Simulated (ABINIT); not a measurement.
# SrNiF6 (R-3m): G0W0 on several meshes in ABINIT, part 2 of 2

How does the mesh move the gap of SrNiF6 (R-3m)?

ABINIT 10.8.3; LDA and many-body steps on it, plane waves. Known limits of the many-body steps: not at the basis limit; no spin polarisation; d states lean on the start; no spin-orbit coupling; coarse k mesh.

So far. Step 4 (2×2×2): The gap on the mesh goes from 0.99 eV to 3.48 eV, a correction of +2.48 eV. Step 5 (Empty states on the mesh, 4×4×4 mesh, 106 bands): On this mesh the gap is 0.992 eV.

## 7. 4×4×4

This step: G0W0 on LDA, plane waves, norm-conserving pseudopotentials.

The input, run.abi:

```
acell 3*1.0 Angstrom
rprim 
  3.536999999979 2.042087902112 2.218666666700
  -3.536999999979 2.042087902112 2.218666666700
  -0.000000000000 -4.084175804224 2.218666666700
ntypat 3
znucl 38 28 9
natom 8
typat 1 2 3 3 3 3 3 3
xred 
  0.500000000000 0.500000000000 0.500000000000
  0.000000000000 0.000000000000 0.000000000000
  0.276000000000 0.916000000000 0.276000000000
  0.276000000000 0.276000000000 0.916000000000
  0.916000000000 0.276000000000 0.276000000000
  0.724000000000 0.084000000000 0.724000000000
  0.084000000000 0.724000000000 0.724000000000
  0.724000000000 0.724000000000 0.084000000000
pp_dirpath "pseudos"
pseudos "Sr.upf, Ni.upf, F.upf"
ecut 45
ngkpt 4 4 4
nshiftk 1
shiftk 0 0 0
kptopt 1
chksymbreak 0
istwfk *1
occopt 1
irdwfk 1
optdriver 4
nband 98
gwcalctyp 0
ecutsigx 45
symsigma 1
nkptgw 2
kptgw 
  0.5000000000 0.5000000000 0.0000000000
  0.0000000000 0.0000000000 0.0000000000
bdgw 
  34 37
  34 37
ecuteps 4.2
irdscr 1
ppmodel 1
indata_prefix "in"
outdata_prefix "out"
tmpdata_prefix "tmp"
```

Run with:

```console
OMP_NUM_THREADS=1 mpirun -n 4 abinit run.abi > log
```

Numbers of over 12 decimals in the logs are rounded to 6 here.

The log of the run:

```text
.Version 10.8.3 of ABINIT. v10.8.2 released Aug 2026.

 Symmetries : space group R-3 m (#166); Bravais hR (rhombohedral)
[... echo of the input left out ...]
== DATASET  1 ==================================================================
-   mpi_nproc: 4, omp_nthreads: 1 (-1 if OMP is not activated)

--- !DatasetInfo
iteration_state: {dtset: 1, }
dimensions: {natom: 8, nkpt: 13, mband: 98, nsppol: 1, nspinor: 1, nspden: 1, mpw: 9384, }
cutoff_energies: {ecut:  45.0, pawecutdg:  -1.0, }
electrons: {nelect:   7.00000000E+01, charge:   0.00000000E+00, occopt:   1.00000000E+00, tsmear:   1.00000000E-02, }

 SIGMA: Calculation of the GW corrections

 Based on a program developped by R.W. Godby, V. Olevano, G. Onida, and L. Reining.
 Incorporated in ABINIT by V. Olevano, G.-M. Rignanese, and M. Torrent.
.Using double precision arithmetic ; gwpc =  8

[... cell and pseudopotentials left out ...]
--------------------------------------------------------------------------------

 ==== K-mesh for the wavefunctions ====
 Number of points in the irreducible wedge :    13
[... list of points left out ...]
 Together with 12 symmetry operations and time-reversal symmetry
 yields    64 points in the full Brillouin Zone.

 ==== Q-mesh for screening function ====
 Number of points in the irreducible wedge :    13
[... list of points left out ...]
 Together with 12 symmetry operations and time-reversal symmetry
 yields    64 points in the full Brillouin Zone.

 vcoul_init : cutoff-mode = AUXILIARY_FUNCTION
 q-points for optical limit:   1
     1)      0.000010    0.000020    0.000030
 setmesh: FFT mesh size selected  =    54x   54x   54
          total number of points  =       157464

 Number of electrons calculated from density =   70.0000; Expected =   70.0000
[...]
number of omega for Sigma on real axis              0
 max omega for Sigma on real axis  [eV]           0.00
 zcut for avoiding poles [eV]                     0.10

 EPSILON^-1 parameters (SCR file):
 dimension of the eps^-1 matrix on file            255
 dimension of the eps^-1 matrix used               255
 number of plane-waves for wavefunctions          9349
 number of bands                                    98
 number of q-points in IBZ                          13
 number of frequencies                               2
 number of real frequencies                          1
 number of imag frequencies                          1

 matrix elements of self-energy operator (all in [eV])

 Perturbative Calculation

--- !SelfEnergy_ee
iteration_state: {dtset: 1, }
kpoint     : [   0.500,    0.500,    0.000, ]
spin       : 1
KS_gap     :    0.998
QP_gap     :    3.644
Delta_QP_KS:    2.646
data: !SigmaeeData |
     Band     E0 <VxcDFT>   SigX SigC(E0)      Z dSigC/dE  Sig(E)    E-E0       E
       34   0.848 -28.623 -37.417   7.968   0.725  -0.380 -29.222  -0.599   0.249
       35   1.426 -27.600 -36.459   7.846   0.738  -0.356 -28.347  -0.747   0.678
       36   2.424 -28.643 -23.901  -2.178   0.741  -0.350 -26.744   1.899   4.323
[...]
--- !SelfEnergy_ee
iteration_state: {dtset: 1, }
kpoint     : [   0.000,    0.000,    0.000, ]
spin       : 1
KS_gap     :    1.370
QP_gap     :    4.270
Delta_QP_KS:    2.901
data: !SigmaeeData |
     Band     E0 <VxcDFT>   SigX SigC(E0)      Z dSigC/dE  Sig(E)    E-E0       E
[...]
36   2.418 -28.617 -23.843  -2.200   0.741  -0.349 -26.709   1.908   4.326
       37   2.418 -28.617 -23.843  -2.200   0.741  -0.349 -26.709   1.908   4.326

== END DATASET(S) ==============================================================
================================================================================

 -outvars: echo values of variables after computation  --------
           etotal      0.0000000000E+00
            nband          98
             nkpt          13
          spgroup         166
 [... the other variables as echoed above ...]

 Calculation completed.
```

Wall time 33 s (4 MPI ranks of Arm Neoverse N1, shared host); peak memory 2.1 GiB; 2.2 min of CPU time.

Numbers from this step:

```
G0W0 gap on the points computed              : 3.645 eV
starting gap on the mesh                     : 0.9919 eV
k of the valence top                         : 0.5, 0.5, 0
k of the conduction bottom                   : 0.5, 0.5, 0
Z at the valence top                         : 0.738
Z at the conduction bottom                   : 0.741
least direct G0W0 gap on the computed points : 3.645 eV
```

Against G0W0 in ABINIT (2×2×2 mesh, 98 bands, screening to 114.3 eV, Godby-Needs plasmon pole), the gap moves by +0.169 eV.

## 8. Side by side

Times are wall times on 4 MPI ranks of Arm Neoverse N1, shared host, good to a factor of about two. A run's time includes the screening step that it read.

```
  run   mesh  bands  screening cutoff (eV)  DFT gap (eV)  gap on the mesh (eV)  direct (eV)  ε∞ used     time
2×2×2  2×2×2     98                  114.3         0.992                 3.476        3.476     3.67     64 s
4×4×4  4×4×4     98                  114.3         0.992                 3.645        3.645     3.80  8.6 min
```

## 9. Outcome

```yaml
2x2x2: 3.476 eV
4x4x4: 3.645 eV
known_limits: not at the basis limit; no spin polarisation; d states lean on the start; no spin-orbit coupling; coarse k mesh
```

4×4×4: +0.169 eV against 2×2×2. Bands and cutoff are finite, so the gap is not at the basis limit. The miss can reach some tenths of an eV and take either sign; the mesh is an error of its own. In the G0W0 runs levels were corrected at 2 k points alone, so a gap called «on the mesh» is the least over those, and an edge elsewhere would be missed. The 2×2×2 mesh is coarse for this cell, which bears on the long-range parts of exchange and screening. The runs have no spin polarisation. For a closed low-spin shell that is the natural state; where a d or f shell is open it is a constraint, and the gap is then not the crystal's own. With d states at the gap, one-shot GW leans hard on its start. The many-body steps are scalar-relativistic: spin-orbit coupling is not in them.

[Paths, hosts, dates, memory and timing lines, banners, echoed tables and standing remarks are left out of the program output.]

[Logs are printed without paths, hosts, clocks, repeated set-up lines and the standing remarks that a program may print on its own settings, such as how far it seeks lower states.]

[Runs of the session that timed out or met a known fault of the program may be left out.]

[Hosts, paths, dates, database ids (printed as entryN), source tags and the programs' standing remarks are cut or masked in the printed files.]

[G0W0 gaps are taken among the corrected bands and points alone; a level outside them can change the order at an edge.]

[Where the unnamed code stands beside ABINIT at settings called matched, ABINIT's density can come from a denser mesh and the files from another edition; pairs whose starting gaps differed by over 0.03 eV were left out, so agreement reads better than it is.]
